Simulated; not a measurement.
## ZrO2: band edges, effective masses and transport

How do electrons and holes move in ZrO2? Find the band edges, their curvature and the transport coefficients against doping.

Calculated with an electronic-structure code; DFT PBEsol, scalar-relativistic, plane waves, PAW; PAW set soft_1.

### 1. The starting structure

The structure is tetragonal, space group P4_2/mnm (No. 136). Conventional cell: a = 4.868 Å, b = 4.868 Å, c = 3.259 Å, α = 90.00°, β = 90.00°, γ = 90.00°. Zr has 6 O at 2.10 to 2.11 Å nearest. Nearest to O lie 3 Zr at 2.10 to 2.11 Å. Farther neighbours and most contacts between anions are not listed.

### 2. A first look on a coarse mesh

A cheap first run: it tells metal from semiconductor and sets the mesh and the occupations of what follows.

input.yaml reads:

```yaml
crystal:
  lattice:
    - [4.8677074977, 0.0, 0.0]
    - [0.0, 4.8677074977, 0.0]
    - [0.0, 0.0, 3.2587998175]
  atoms:
    - { symbol: Zr, position: [0.0, 0.0, 0.0] }
    - { symbol: Zr, position: [0.5, 0.5, 0.5] }
    - { symbol: O, position: [0.69440267, 0.30559733, 0.0] }
    - { symbol: O, position: [0.19440267, 0.19440267, 0.5] }
    - { symbol: O, position: [0.80559733, 0.80559733, 0.5] }
    - { symbol: O, position: [0.30559733, 0.69440267, 0.0] }
kpoints:
  mp_grid: { grid: [4, 4, 6] }
hamiltonian:
  xc: pbesol
  pseudopotentials: { kind: paw, paw: { folder: soft_1 }, xc_functional: pbe }
scf:
  occupations: { method: gaussian, width: 0.1 }
output:
  forces: true
  stress: true
  eigenvalues: true
basis:
  ecutwfc: 600.0
```

Launch:

```bash
$ dft run input.yaml --threads 4 --pin off --max-ram 16384MiB --backend cpu --events-out ev --progress --plain --runs-dir out
```

Numbers of over 12 decimals in the logs are rounded to 6 here.

Output:

```text
Engine: dft, aarch64-unknown-linux-gnu
Pseudopotentials: kind: paw
Pseudopotential: Zr, paw, valence charge 12, recommended cutoff 420 eV (normal), soft_1/Zr.paw
Pseudopotential: O, paw, valence charge 6, recommended cutoff 420 eV (normal), soft_1/O.paw
Functional definition: PBEsol
  exchange = pbesol_x
  correlation = pbesol_c
Crystal: 6 atoms, lattice volume = 77.216 Å³
Basis set: ecut = 600 eV, 2617 PW (Γ), exchange–correlation on 80×80×54 points (8 copies of the dense FFT grid, shifted against one another)
Bands: 30, of which v1, the nominal top of the filled ones, is band 24 counted from 1 (23 counted from 0)
Symmetry: 16 space group operations
Space group: P42/mnm (ITA 136), of the structure as read, at distance tolerance 4.3e-5 Å
k-points: 24 of 96
Non-local potential: Zr, projectors of the file, l = 0: 3, l = 1: 2, l = 2: 2, l = 3: 1
Non-local potential: O, projectors of the file, l = 0: 2, l = 1: 2, l = 2: 1
PAW form: soft (Blöchl's): semilocal exchange-correlation on the pseudo side does not see the compensation charge
PAW frozen core: Zr, regenerated for the run's functional, and the local potential with it (the file was generated under x = pbe(κ = 0.804, μ = 0.219515), c = pbe(β = 0.066725))
PAW frozen core: O, regenerated for the run's functional, and the local potential with it (the file was generated under x = pbe(κ = 0.804, μ = 0.219515), c = pbe(β = 0.066725))
PAW one-centre angular grid: Zr, 590 points (default); XC on 64 Gauss nodes
PAW one-centre angular grid: O, 110 points (default); XC on 64 Gauss nodes
Initial density: superposition of atomic densities (chi_scale 0.1, normalization cell, long waves kept (reshape's long-wave potential 0.00 eV rms))
Initial wavefunctions: pseudopotential atomic-orbital guess
Functional: x = pbesol(κ = 0.804, μ = 0.123457), c = pbesol(β = 0.046)
SCF iter   1: F=—  HF=-10511.397463 eV  |F-HF|=—  |Δ(HF+E_count)|=         —  Δρ=5.06e-2  dr2=1.86e0  ethr=3.10e-3  ⟨swp⟩=5.5  Hψ=2944  notcnv=0
preconditioner: auto → Resta (q_TF=auto, 2.520 Å⁻¹)  ε∞=4.0  [insulator: Δε(μ)=3.464 eV  Ē_g=16.241 eV  σ=0.100 eV  W_gap=1.00  n_scr=18 (ndim 8)  ℏωp=28.0 eV  f_vac=0.000  D(μ)=0.00/eV (n_scr^D=0)  ε∞_Penn≈4.0]
SCF iter   2: F=—  HF=-10511.216370 eV  |F-HF|=—  |Δ(HF+E_count)|=   1.81e-1  Δρ=3.00e-2  dr2=5.73e-1  ethr=3.10e-3  ⟨swp⟩=2.4  Hψ=1156  notcnv=0  defer=36
SCF iter   3: F=—  HF=-10511.190063 eV  |F-HF|=—  |Δ(HF+E_count)|=   2.63e-2  Δρ=1.57e-2  dr2=1.93e-1  ethr=1.19e-3  ⟨swp⟩=2.1  Hψ=1094  notcnv=0  defer=36
SCF iter   4: F=—  HF=-10511.152905 eV  |F-HF|=—  |Δ(HF+E_count)|=   3.72e-2  Δρ=2.89e-3  dr2=5.05e-3  ethr=4.03e-4  ⟨swp⟩=2.0  Hψ=1201  notcnv=0  defer=36
SCF iter   5: F=—  HF=-10511.156927 eV  |F-HF|=—  |Δ(HF+E_count)|=   4.02e-3  Δρ=6.29e-4  dr2=2.83e-4  ethr=1.05e-5  ⟨swp⟩=2.2  Hψ=1072  notcnv=0  defer=36
SCF iter   6: F=—  HF=-10511.157097 eV  |F-HF|=—  |Δ(HF+E_count)|=   1.70e-4  Δρ=1.50e-4  dr2=1.43e-5  ethr=5.89e-7  ⟨swp⟩=2.0  Hψ=1058  notcnv=0  defer=36
SCF iter   7: F=—  HF=-10511.157111 eV  |F-HF|=—  |Δ(HF+E_count)|=   1.41e-5  Δρ=1.60e-5  dr2=2.11e-7  ethr=2.99e-8  ⟨swp⟩=2.0  Hψ=1094  notcnv=0  defer=36
SCF iter   8: F=-10511.157111 eV  HF=-10511.157111 eV  |F-HF|=3.53e-9  |Δ(HF+E_count)|=   2.67e-7  Δρ=2.71e-6  dr2=5.57e-9  ethr=2.08e-10  ⟨swp⟩=9.2  Hψ=3144  notcnv=0
SCF 1 converged in 8 iterations: F = -10511.157111 eV  dr2 = 5.57e-9
  greatest PAW one-centre occupation: 0.996 electrons in one spin orbital (limit 2), on the Zr atom at site 1 (counted from 0), in its partial waves of l = 0
SCF converged after 8 iterations
Free energy (F): -10511.157111 eV
Harris-Foulkes:  -10511.157111 eV  (|F-HF|=3.53e-9)
Internal energy: -10511.157111 eV  (E = F + TS)
E sigma→0 (E₀):  -10511.157111 eV
Fermi energy:    10.614137 eV
--- Per-component energies (eV) ---
  E_band       = -259.648347
  E_kinetic    = 1304.151640
  E_local      = -2716.681133  (includes V_loc(G=0)·N_el)
  E_nonlocal   = 357.013463
  E_hartree    = 943.577163
  E_xc         = -591.646951
  E_vxc        = -729.534400  (∫ρ·V_xc dr)
  E_paw        = -6445.718716  (= ΣΔE_a)
  E_vpaw       = -361.754621  (= ΣTr[D̂ρ^β])
  E_aug_tail   = 0.000779  (compensation charges beyond the density's cutoff)
  E_ewald      = -3362.325950
  E_core_change = 0.472594  (= ΣΔE_core)
  E_smearing   = -0.000000  (= −TS)
  E_closure    = -0.000000  (closes the sum)
  Σ components = -10511.157111   (vs F -10511.157111, Δ=0.00e0)
--- Forces (eV/Å), atoms counted from 1 ---
  atom   1  Zr     0.00000000    -0.00000000     0.00000000
  atom   2  Zr     0.00000000     0.00000000     0.00000000
  atom   3  O     -0.04433315     0.04433315     0.00000000
  atom   4  O     -0.04433315    -0.04433315     0.00000000
  atom   5  O      0.04433315     0.04433315     0.00000000
  atom   6  O      0.04433315    -0.04433315     0.00000000
  max |Σ_I F_I| component: 6.94e-18 eV/Å
--- Stress (GPa, compression-positive) ---
       -2.278533       0.000000       0.000000
        0.000000      -2.278533       0.000000
        0.000000       0.000000      -3.720219
  P = ⅓ Tr σ = -2.7591 GPa (-27.591 kbar)
--- Band table (eV; the first three rows and the last of 24) ---
  k-point 0: bands = [... 20 lower, 8.0905, 8.3114, 8.3114, 8.8408, 12.3988, 12.5575, 13.2102, 13.4844, ... 2 higher]
  k-point 1: bands = [... 20 lower, 7.4234, 8.0166, 8.0166, 8.6403, 12.8534, 13.0201, 13.0663, 13.5424, ... 2 higher]
  k-point 2: bands = [... 20 lower, 7.2643, 7.8977, 7.8977, 7.9084, 13.0842, 13.3707, 13.9038, 13.9038, ... 2 higher]
  k-point 23: bands = [... 20 lower, 7.7541, 7.7541, 8.3630, 8.3630, 13.1996, 13.1996, 13.9781, 13.9781, ... 2 higher]
```

Wall time 2.6 s (4 threads of Arm Neoverse V1, shared host); peak memory 0.5 GiB; 6.5 s of CPU time.

Reading the cycles: dr2 is the Hartree energy of the density residual (eV), the measure of convergence; HF is the Harris–Foulkes estimate of the energy, which meets the free energy F at convergence.

A gap read on the k-mesh alone can miss the band edges.

This step gave:

```yaml
free_energy: -10511.1571 eV
pressure: -2.759 GPa
energy_per_atom: -1751.8595 eV
volume_per_atom: 12.87 Å³/atom
vbm_k: 0, 0, 0
cbm_k: 0, -0.5, -0.5
gap_on_the_ground_state_mesh: 3.551 eV
direct_gap_on_the_ground_state_mesh: 3.558 eV
```

The cell starts stretched (-2.8 GPa), and the mesh shows a gap of 3.55 eV.

### 3. Relaxation

Gaps and masses hang on the geometry, which is therefore relaxed at this level first.

input.yaml: that of step 2 with these lines changed.

```diff
@@ -18,3 +18,3 @@
 scf:
-  occupations: { method: gaussian, width: 0.1 }
+  occupations: { method: gaussian, width: 0.02 }
 output:
@@ -23,3 +23,12 @@
   eigenvalues: true
+  write_density: true
+  write_potential: true
+  elf: true
+  volumetric_format: npy
 basis:
   ecutwfc: 600.0
+relax:
+  adjacent_minimum: "off"
+  f_tol: 0.005
+  max_steps: 80
+  cell: { stress_tol: 0.05 }
```

Output:

```text
[...]
Crystal: 6 atoms, lattice volume = 77.216 Å³
Basis set: ecut = 600 eV, 2617 PW (Γ), exchange–correlation on 80×80×54 points (8 copies of the dense FFT grid, shifted against one another)
Bands: 30, of which v1, the nominal top of the filled ones, is band 24 counted from 1 (23 counted from 0)
Symmetry: 16 space group operations
[...]
k-points: 24 of 96
[...]
SCF iter   1: F=—  HF=-10511.397465 eV  |F-HF|=—  |Δ(HF+E_count)|=         —  Δρ=5.06e-2  dr2=1.86e0  ethr=3.10e-3  ⟨swp⟩=6.0  Hψ=3051  notcnv=0
[...]
SCF iter   8: F=-10511.157111 eV  HF=-10511.157111 eV  |F-HF|=3.61e-9  |Δ(HF+E_count)|=   2.69e-7  Δρ=2.72e-6  dr2=5.69e-9  ethr=2.08e-10  ⟨swp⟩=13.0  Hψ=4868  notcnv=0
SCF 1 converged in 8 iterations: F = -10511.157111 eV  dr2 = 5.69e-9
[...]
relax step   1: F+E_penalty+E_count = -10511.15711115 eV  Δ(F+E_penalty+E_count) = +0.000e0 eV  max|allowed force component| = 4.433e-2 eV/Å  Δτ_max = 0.0000 Å  P = -2.759 GPa  Ω = 77.216 Å³  (8 SCF iters, dr2 threshold 1.00e-7 eV, accepted)
Crystal: 6 atoms, lattice volume = 76.056 Å³
Basis set: ecut = 600 eV, 2537 PW (Γ), exchange–correlation on 80×80×54 points (8 copies of the dense FFT grid, shifted against one another)
[...]
iter 1 solved again at ethr=6.65e-6 eV; its pass at ethr=3.10e-3 eV (dr2=3.19e-3 eV) is discarded
[...]
SCF iter   5: F=-10511.165453 eV  HF=-10511.165453 eV  |F-HF|=2.97e-7  |Δ(HF+E_count)|=   5.00e-6  Δρ=1.98e-5  dr2=2.39e-7  ethr=1.25e-9  ⟨swp⟩=8.5  Hψ=5492  notcnv=0
SCF 2 converged in 5 iterations: F = -10511.165453 eV  dr2 = 2.39e-7
[...]
relax step   2: F+E_penalty+E_count = -10511.16545317 eV  Δ(F+E_penalty+E_count) = -8.342e-3 eV  max|allowed force component| = 2.193e-2 eV/Å  Δτ_max = 0.0015 Å  P = +0.615 GPa  Ω = 76.056 Å³  energy of the carried Pulay correction = +8.084e-5 eV  (5 SCF iters, dr2 threshold 6.00e-7 eV, accepted)
Crystal: 6 atoms, lattice volume = 76.231 Å³
Basis set: ecut = 600 eV, 2569 PW (Γ), exchange–correlation on 80×80×54 points (8 copies of the dense FFT grid, shifted against one another)
[...]
SCF iter   4: F=-10511.166055 eV  HF=-10511.166055 eV  |F-HF|=8.96e-8  |Δ(HF+E_count)|=   6.02e-7  Δρ=2.22e-5  dr2=3.12e-7  ethr=1.25e-9  ⟨swp⟩=7.4  Hψ=5083  notcnv=0
SCF 3 converged in 4 iterations: F = -10511.166055 eV  dr2 = 3.12e-7
relax step   3: F+E_penalty+E_count = -10511.16605491 eV  Δ(F+E_penalty+E_count) = -6.017e-4 eV  max|allowed force component| = 2.487e-3 eV/Å  Δτ_max = 0.0028 Å  P = +0.042 GPa  Ω = 76.231 Å³  energy of the carried Pulay correction = +6.857e-5 eV  (4 SCF iters, dr2 threshold 6.00e-7 eV, accepted)
[...]
relax step   4: F+E_penalty+E_count = -10511.16611917 eV  Δ(F+E_penalty+E_count) = -6.426e-5 eV  max|allowed force component| = 4.168e-3 eV/Å  Δτ_max = 0.0007 Å  P = -0.007 GPa  Ω = 76.260 Å³  energy of the carried Pulay correction = +6.652e-5 eV  (4 SCF iters, dr2 threshold 6.42e-8 eV, accepted)
[...]
SCF iter   5: F=-10511.166056 eV  HF=-10511.166056 eV  |F-HF|=5.46e-12  |Δ(HF+E_count)|=  2.58e-10  Δρ=1.88e-7  dr2=1.02e-11  ethr=1.00e-12  ⟨swp⟩=6.2  Hψ=3445  notcnv=0
SCF 5 converged in 5 iterations: F = -10511.166056 eV  dr2 = 1.02e-11
relax step   5: F+E_penalty+E_count = -10511.16605573 eV  Δ(F+E_penalty+E_count) = +6.344e-5 eV  max|allowed force component| = 4.213e-3 eV/Å  Δτ_max = 0.0000 Å  P = -0.008 GPa  Ω = 76.260 Å³  stress off target by 4.68e-2 GPa  SCF on the basis re-selected at this cell (its energy is not comparable with the rows above)  (5 SCF iters)
basis re-selected at this cell: Δ(F+E_penalty+E_count) = +6.344e-5 eV, ΔP = -0.001 GPa vs the last step (what re-selecting the basis moved, of the pressure what is left beyond the Pulay correction that the steps carried, after the strain that the cell walked since its last selection, with what the two solves' SCF thresholds leave and, on support functions, any second-order correction that the steps lacked; it is no m [...]
SCF converged after 5 iterations
Free energy (F): -10511.166056 eV
[...]
Internal energy: -10511.166056 eV  (E = F + TS)
E sigma→0 (E₀):  -10511.166056 eV
Fermi energy:    10.798070 eV
[...]
--- Forces (eV/Å), atoms counted from 1 ---
  atom   1  Zr     0.00000000     0.00000000     0.00000000
  atom   2  Zr    -0.00000000     0.00000000     0.00000000
  atom   3  O     -0.00421349     0.00421349     0.00000000
  atom   4  O     -0.00421349    -0.00421349     0.00000000
  atom   5  O      0.00421349     0.00421349     0.00000000
  atom   6  O      0.00421349    -0.00421349     0.00000000
  max |Σ_I F_I| component: 3.47e-18 eV/Å
--- Stress (GPa, compression-positive) ---
        0.011549       0.000000       0.000000
        0.000000       0.011549       0.000000
        0.000000       0.000000      -0.046757
  P = ⅓ Tr σ = -0.0079 GPa (-0.079 kbar)
--- Band table (eV; the first three rows and the last of 24) ---
  k-point 0: bands = [... 20 lower, 8.2610, 8.4709, 8.4709, 9.0018, 12.6112, 12.7762, 13.4394, 13.7224, ... 2 higher]
  k-point 1: bands = [... 20 lower, 7.5762, 8.1798, 8.1798, 8.7999, 13.0792, 13.2463, 13.2879, 13.7753, ... 2 higher]
  k-point 2: bands = [... 20 lower, 7.4094, 8.0581, 8.0718, 8.0718, 13.2997, 13.6110, 14.1370, 14.1370, ... 2 higher]
  k-point 23: bands = [... 20 lower, 7.8995, 7.8995, 8.5312, 8.5312, 13.4163, 13.4163, 14.2101, 14.2101, ... 2 higher]
--- Relaxed structure (4 steps of the walk, 4 accepted, 1 SCFs on fresh bases) ---
  F+E_penalty+E_count = -10511.16605573 eV   max|allowed force component| = 4.213e-3 eV/Å   (the final SCF, on the basis selected at the relaxed cell)
  cell:  # Å, volume = 76.2604 Å³
    - [4.851032, 0, 0.0]
    - [0, 4.851032, 0.0]
    - [0.0, 0.0, 3.240641]
  atoms:
    - { symbol: Zr, position: [0, 0, 0.0] }
    - { symbol: Zr, position: [0.5, 0.5, 0.5] }
    - { symbol: O, position: [0.694322, 0.305678, 0.0] }
    - { symbol: O, position: [0.194322, 0.194322, 0.5] }
    - { symbol: O, position: [0.805678, 0.805678, 0.5] }
    - { symbol: O, position: [0.305678, 0.694322, 0.0] }
```

Run time: 8.2 s. Hardware: 4 threads; peak memory 0.53 GiB.

Relaxation path:

```tsv
step	energy less that of the first step (eV)	largest force component (eV/Å)	pressure (GPa)	volume (Å³)
1	0.0000	0.0443	-2.76	77.22
2	-0.0083	0.0219	0.61	76.06
3	-0.0089	0.0025	0.04	76.23
4	-0.0090	0.0042	-0.01	76.26
5*	-0.0089	0.0042	-0.01	76.26
```

Relaxation steps marked * repeat the geometry before them on a plane-wave basis chosen anew for their cell, so energy and pressure can jump there.

Forces are held to the 16 operations that the run works with; a distortion that breaks them can't arise in this run.

```tsv
conventional cell, symmetrised	before	after	change
a (Å)	4.868	4.851	-0.3 %
b (Å)	4.868	4.851	-0.3 %
c (Å)	3.259	3.241	-0.6 %
volume (Å³/atom)	12.87	12.71	-1.2 %
```

The relaxed structure:

```xyz
6
Lattice="4.8510 0.0000 0.0000 0.0000 4.8510 0.0000 0.0000 0.0000 3.2406" Properties=species:S:1:pos:R:3 pbc="T T T"
Zr    0.0000    0.0000    0.0000
Zr    2.4255    2.4255    1.6203
O     3.3682    1.4829    0.0000
O     0.9427    0.9427    1.6203
O     3.9084    3.9084    1.6203
O     1.4829    3.3682    0.0000
```

This step gave:

```
free energy                         : -10511.1661 eV
pressure                            : -0.007886 GPa
energy per atom                     : -1751.8610 eV
volume per atom                     : 12.71 Å³/atom
gap on the ground-state mesh        : 3.593 eV
direct gap on the ground-state mesh : 3.609 eV
```

Electrostatic potential energy in the ab plane at fractional z = 0.000, with atoms of Zr and O within 0.2 Å of it. With pseudopotentials it is smooth inside the atoms' cores, unlike the true potential.

Ten even steps from '_' (-49 eV) to '@' (15 eV), each cell a mean:
```
____==##@@@@@@@@@@@@%%**::__
..--**%%%%@@@@@@@@@@@@##==::
**####**==**@@@@@@@@@@%%##**
%%%%##--::--##@@@@@@@@@@@@%%
@@@@##--..--##@@@@@@@@@@@@@@
@@@@@@**==**%%@@@@@@@@@@@@@@
@@@@@@@@@@@@@@@@@@@@@@@@@@@@
@@@@@@@@@@@@@@@@%%####@@@@@@
@@@@@@@@@@@@@@@@**----**@@@@
@@@@@@@@@@@@@@@@==..::==%%@@
##%%%%@@@@@@@@@@**----**%%##
--==##%%@@@@@@@@@@######**==
__..==%%@@@@@@@@@@@@%%##--__
____--##@@@@@@@@@@@@%%**..__
```
Columns run along a (4.9 Å; values clipped at the 3rd and 97th percentile), rows up along b (4.9 Å). Atoms in or near the plane, at fractional coordinates: Zr at (0.00, 0.00), O at (0.69, 0.31), O at (0.31, 0.69).

Valence density in the ab plane at fractional z = 0.000, with atoms of Zr and O within 0.2 Å of it. It is the smooth field of the valence electrons, not physical close to the nuclei.

Ten even steps from '_' (0.0 e/Å³) to '@' (7.2 e/Å³), each cell a mean:
```
++==..__________________--++
--::..__________________..--
____..::--::________________
____..++@@**..______________
____..++@@**..______________
______::--::________________
____________________________
__________________....______
________________::****::____
________________--@@@@--____
________________::++++::____
::..______________..........
++--..__________________::==
++++::__________________--++
```
Columns run along a (4.9 Å), rows up along b (4.9 Å). Atoms in or near the plane, at fractional coordinates: Zr at (0.00, 0.00), O at (0.69, 0.31), O at (0.31, 0.69).

ELF in the ab plane at fractional z = 0.000, with atoms of Zr and O within 0.2 Å of it. It is the smooth field of the valence electrons, not physical close to the nuclei.

Ten even steps from '0' (0.02) to '9' (0.80), each cell a mean:
```
59712310000497
97458862000169
43599984000014
04995896100000
16985896100000
04899973111000
01578731366420
00123213799861
00000027988983
00000038955982
21000027989951
86200015899547
89610001464379
28820000010495
```
Columns run along a (4.9 Å), rows up along b (4.9 Å). Atoms in or near the plane, at fractional coordinates: Zr at (0.00, 0.00), O at (0.69, 0.31), O at (0.31, 0.69).

### 4. Tight relaxation

The runs that follow take small differences, which need a base closer to rest than an ordinary relaxation gives.

input.yaml reads:

```yaml
crystal:
  lattice:
    - [4.8510324296, 0.0, 0.0]
    - [0.0, 4.8510324296, 0.0]
    - [0.0, 0.0, 3.2406407997]
  atoms:
    - { symbol: Zr, position: [0.0, 0.0, 0.0] }
    - { symbol: Zr, position: [0.5, 0.5, 0.5] }
    - { symbol: O, position: [0.6943220444, 0.3056779556, 0.0] }
    - { symbol: O, position: [0.1943220444, 0.1943220444, 0.5] }
    - { symbol: O, position: [0.8056779556, 0.8056779556, 0.5] }
    - { symbol: O, position: [0.3056779556, 0.6943220444, 0.0] }
kpoints:
  mp_grid: { grid: [4, 4, 6] }
hamiltonian:
  xc: pbesol
  pseudopotentials: { kind: paw, paw: { folder: soft_1 }, xc_functional: pbe }
scf:
  occupations: { method: fixed }
output:
  forces: true
  stress: true
  eigenvalues: true
basis:
  ecutwfc: 600.0
relax:
  adjacent_minimum: "off"
  f_tol: 0.001
  max_steps: 60
  cell: { stress_tol: 0.01 }
```

Output:

```text
[...]
Crystal: 6 atoms, lattice volume = 76.260 Å³
Basis set: ecut = 600 eV, 2569 PW (Γ), exchange–correlation on 80×80×54 points (8 copies of the dense FFT grid, shifted against one another)
Bands: 30, of which v1, the nominal top of the filled ones, is band 24 counted from 1 (23 counted from 0)
Symmetry: 16 space group operations
[...]
k-points: 24 of 96
[...]
cell:  # Å, volume = 76.2648 Å³
    - [4.851428, 0, 0.0]
    - [0.0, 4.851428, 0.0]
    - [0.0, 0.0, 3.240296]
  atoms:
    - { symbol: Zr, position: [0, 0, 0.0] }
    - { symbol: Zr, position: [0.5, 0.5, 0.5] }
    - { symbol: O, position: [0.694285, 0.305715, 0.0] }
    - { symbol: O, position: [0.194285, 0.194285, 0.5] }
    - { symbol: O, position: [0.805715, 0.805715, 0.5] }
    - { symbol: O, position: [0.305715, 0.694285, 0.0] }
[key lines of the parts left out:]
SCF converged after 5 iterations
Free energy (F): -10511.166060 eV
Fermi energy:    9.000344 eV
P = ⅓ Tr σ = -0.0053 GPa (-0.053 kbar)
```

Run time: 5.8 s. Hardware: 4 threads; peak memory 0.52 GiB; 21 s of CPU time.

Little changed from the start: no atom moved by 0.005 Å and no cell edge by 0.1 %.

This step gave:

| Quantity | Value |
| --- | --- |
| pressure | -0.005310 GPa |
| direct gap on the ground-state mesh | 3.611 eV |

[end of part 1 of 2]

[Launcher and loader lines and one remark on files are left out of these logs.]

[Logs are printed without paths, hosts, clocks, repeated set-up lines and the standing remarks that a program may print on its own settings, such as how far it seeks lower states.]

[Hosts, paths, dates, database ids (printed as entryN), source tags and the programs' standing remarks are cut or masked in the printed files.]
